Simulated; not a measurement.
# Racah parameters and Slater integrals of the screened Co d shell in cubic KCoF₃: a test of the spherical-atom relations

## Problem

In the cubic perovskite KCoF₃, each Co ion sits at the centre of a fluorine octahedron. A many-body model of its d shell needs a matrix of screened Coulomb interactions. Many programs accept only the three Slater integrals of a spherical atom, or one $U$ and one $J$. Anyone passing computed interactions to such a program must know what this reduction costs.

The elements below were computed by constrained RPA for a model containing only the five Co d orbitals. The random-phase screening omits transitions within these orbitals, since the model treats them itself. The parent calculation is non-magnetic by constraint and uses a geometry measured by diffraction; starting structures of one or more of the runs came from the Crystallography Open Database. $U$ and $J$ denote screened direct and exchange elements, and $V$ a bare direct element.

| quantity | symbol | value | unit | origin |
| --- | --- | --- | --- | --- |
| exchange element between x²−y² and xy | $J_{x^2-y^2,xy}$ | 0.418 | eV | computed [1] |
| exchange element between z² and xy | $J_{z^2,xy}$ | 0.765 | eV | computed [1] |
| direct element within one t₂g orbital | $U_{xy,xy}$ | 7.835 | eV | computed [1] |
| bare direct element within a t₂g orbital, a measure of its compactness | $V_{xy,xy}$ | 22.93 | eV | computed [1] |
| the same within an e_g orbital | $V_{z^2,z^2}$ | 22.19 | eV | computed [1] |

[1] Computed: unnamed code, constrained RPA on LDA, plane waves, PAW.

1. Find Racah's $A$, $B$, $C$ and the Slater integrals from two exchange elements and one direct element.
2. Predict the exchange within the t₂g and e_g sets, and the direct elements $U'_{xy,xz}$ and $U_{z^2,z^2}$.
3. Find the Hund coupling $J_S$ averaged over the shell. May it replace the exchange of a t₂g-only model?
4. Decide how well the shell obeys the spherical relations, and use the bare elements to weigh the causes of any departure.

## Solution

### Why three numbers suffice for a spherical shell

Expand $1/r_{12}$ in spherical harmonics about the nucleus. A product of two d functions contains only the orders 0, 2 and 4. If all five orbitals share one radial function, the radial integrals $F^0$, $F^2$ and $F^4$ therefore fix every element. The same holds for a screened interaction that is unchanged when both electrons are turned together about the nucleus. These are the two approximations: one radial function and a rotationally invariant interaction.

Racah's combinations are

$$A=F^0-\frac{F^4}{9},\qquad B=\frac{F^2}{49}-\frac{5F^4}{441},\qquad C=\frac{35F^4}{441}.$$

Doing the angular integrals with real orbitals gives

$$J_{x^2-y^2,xy}=C,\qquad J_{xy,xz}=3B+C,$$

$$J_{z^2,xy}=J_{z^2,x^2-y^2}=4B+C,$$

$$U_{m,m}=A+4B+3C,\qquad U'_{m,m'}=U_{m,m}-2J_{m,m'}.$$

Both exchange inputs join an e_g orbital to a t₂g orbital. Cubic symmetry alone fixes all other exchange elements of this mixed kind from these two, so they cannot test sphericity. The elements within each set can.

### Racah parameters and Slater integrals

The first exchange element is $C$ itself:

$$C=J_{x^2-y^2,xy}=0.418\ \text{eV}.$$

The difference of the two inputs gives

$$B=\frac{J_{z^2,xy}-J_{x^2-y^2,xy}}{4}=\frac{0.765-0.418}{4}=0.0868\ \text{eV}.$$

The direct t₂g element then fixes $A$:

$$A=U_{xy,xy}-4B-3C=7.835-4\times0.0868-3\times0.418=6.234\ \text{eV}.$$

Inverting Racah's definitions,

$$F^4=\frac{441C}{35}=\frac{441\times0.418}{35}=5.27\ \text{eV},$$

$$F^2=49B+7C=49\times0.0868+7\times0.418=7.18\ \text{eV},$$

$$F^0=A+\frac{F^4}{9}=6.234+\frac{5.27}{9}=6.82\ \text{eV},$$

$$\frac{F^4}{F^2}=\frac{5.27}{7.18}=0.734.$$

Free 3d ions have a ratio of roughly 0.6. The bare direct elements of the full calculation also give about 0.6, so the higher value here comes from screening, which weakens the quadrupole term more than the order-4 term.

### Predictions within the t₂g and e_g sets

$$J_{xy,xz}=3B+C=3\times0.0868+0.418=0.678\ \text{eV}$$

$$J_{z^2,x^2-y^2}=4B+C=4\times0.0868+0.418=0.765\ \text{eV}$$

$$U'_{xy,xz}=U_{xy,xy}-2J_{xy,xz}=7.835-2\times0.678=6.479\ \text{eV}$$

$$U_{z^2,z^2}=A+4B+3C=6.234+4\times0.0868+3\times0.418=7.835\ \text{eV}$$

The last result returns the t₂g input, as it must: a spherical shell has the same $U_{m,m}$ for every orbital.

### Two different Hund couplings

The Slater average is

$$J_S=\frac{F^2+F^4}{14}=\frac{7.18+5.27}{14}=0.889\ \text{eV}.$$

It is 7/5 of the mean exchange over the ten orbital pairs. Kanamori's $J$ for a t₂g-only model is $3B+C=0.678$ eV. Putting $J_S$ in its place would overstate the exchange by about 30 %.

| step | symbol | value | unit |
| --- | --- | --- | --- |
| Racah C | $C$ | 0.418 | eV |
| Racah B | $B$ | 0.0868 | eV |
| Racah A | $A$ | 6.234 | eV |
| Slater integral F⁴ | $F^4$ | 5.27 | eV |
| Slater integral F² | $F^2$ | 7.18 | eV |
| Slater integral F⁰ | $F^0$ | 6.82 | eV |
| ratio F⁴/F² | $F^4/F^2$ | 0.734 | – |
| predicted exchange between two t₂g orbitals | $J_{xy,xz}$ | 0.678 | eV |
| predicted exchange between the two e_g orbitals | $J_{z^2,x^2-y^2}$ | 0.765 | eV |
| predicted direct element between two t₂g orbitals | $U'_{xy,xz}$ | 6.479 | eV |
| predicted direct element within an e_g orbital | $U_{z^2,z^2}$ | 7.835 | eV |
| Slater-averaged Hund coupling | $J_S$ | 0.889 | eV |

### Where the spherical form fails

The references are the corresponding elements of the same constrained-RPA calculation. The comparison tests the relations between elements, not their agreement with experiment.

| quantity | by hand | reference | unit | hand value less reference |
| --- | --- | --- | --- | --- |
| exchange between t₂g orbitals | 0.678 | 0.693 (a) | eV | −0.015 (−2.2 %) |
| exchange between e_g orbitals | 0.765 | 0.733 (a) | eV | +0.032 (+4.4 %) |
| direct element between t₂g orbitals | 6.479 | 6.476 (a) | eV | +0.0030 (+0.0 %) |
| direct element within an e_g orbital | 7.835 | 7.431 (a) | eV | +0.40 (+5.4 %) |

(a) Full calculation, as in [1].

The largest failure in energy is the e_g direct element, predicted 0.40 eV too high. The bare elements show that much of this is already present before screening. The bare interaction is exactly $1/r_{12}$, yet the e_g element lies 0.74 eV, or about 3 %, below the t₂g one. The orbitals are therefore not pure d functions with one shared radial function. The e_g lobes point at the fluorines and mix more strongly with them; with no fluorine orbitals in the model, this mixing appears as tails on the anions.

If screening reduced both bare elements by the same factor, the screened difference would be about 0.25 eV. The remaining 0.15 eV or so reflects unequal screening, which leaves roughly 34 % of the bare element for t₂g and 33 % for e_g.

The mixed inputs give too little exchange for the t₂g pair and too much for the e_g pair. It is tempting to blame the spread of the e_g orbitals again, but the full calculation shows otherwise. Its bare elements put the e_g exchange within about 1 % of the spherical pattern, so the e_g miss arises mainly in the screening, which has only cubic symmetry about Co and weakens exchange within the e_g set more strongly. For the smaller t₂g miss, the elements used here do not separate orbital shape from screening.

The agreement for $U'_{xy,xz}$ is partly a cancellation. With computed elements throughout, $U_{xy,xy}-U'_{xy,xz}-2J_{xy,xz}=7.835-6.476-2\times0.693=-0.027$ eV, where the spherical relation requires zero. The low predicted exchange offsets this almost exactly.

### Which parameters can be trusted

$J_S$ is robust. Replacing the predicted exchange within the two sets by the computed values changes it by only about 0.002 eV, because the misses largely cancel in the average.

$B$ is fragile. The spherical relations also give it as $J_{z^2,x^2-y^2}-J_{xy,xz}$, for which the computed elements yield 0.040 eV, less than half the value found above. That difference picks up the stronger screening of exchange within the e_g set, whereas the mixed inputs all involve one e_g and one t₂g orbital. The ratio $F^4/F^2$ inherits this dependence on the choice of elements. $F^0$ depends on the choice too: fitting the e_g direct element instead would lower it by 0.40 eV.

The screened shell therefore obeys the spherical relations to within about 5 % for the elements tested. This is adequate for an average $U$ and $J_S$, but not where the e_g–t₂g difference matters; there the full orbital-dependent matrix should be kept.

### The next calculation

The next step is a model that includes the F 2p orbitals and also leaves transitions between the p and d orbitals out of the screening. The d functions would lose much of their anion tails, the e_g functions most. Both $U$ and $J$ should rise, more for e_g than for t₂g, so the positive misses in $U_{z^2,z^2}$ and $J_{z^2,x^2-y^2}$ should shrink. Whether the e_g direct element would overtake the t₂g one cannot be settled from these numbers.

Run time: 8.2 min on 4 threads of Arm Neoverse V1, shared host (SCF and constrained RPA, LDA, KCoF3, 5 atoms, k-mesh 6×6×6, cutoff 420 eV, screening k-mesh 6×6×6).
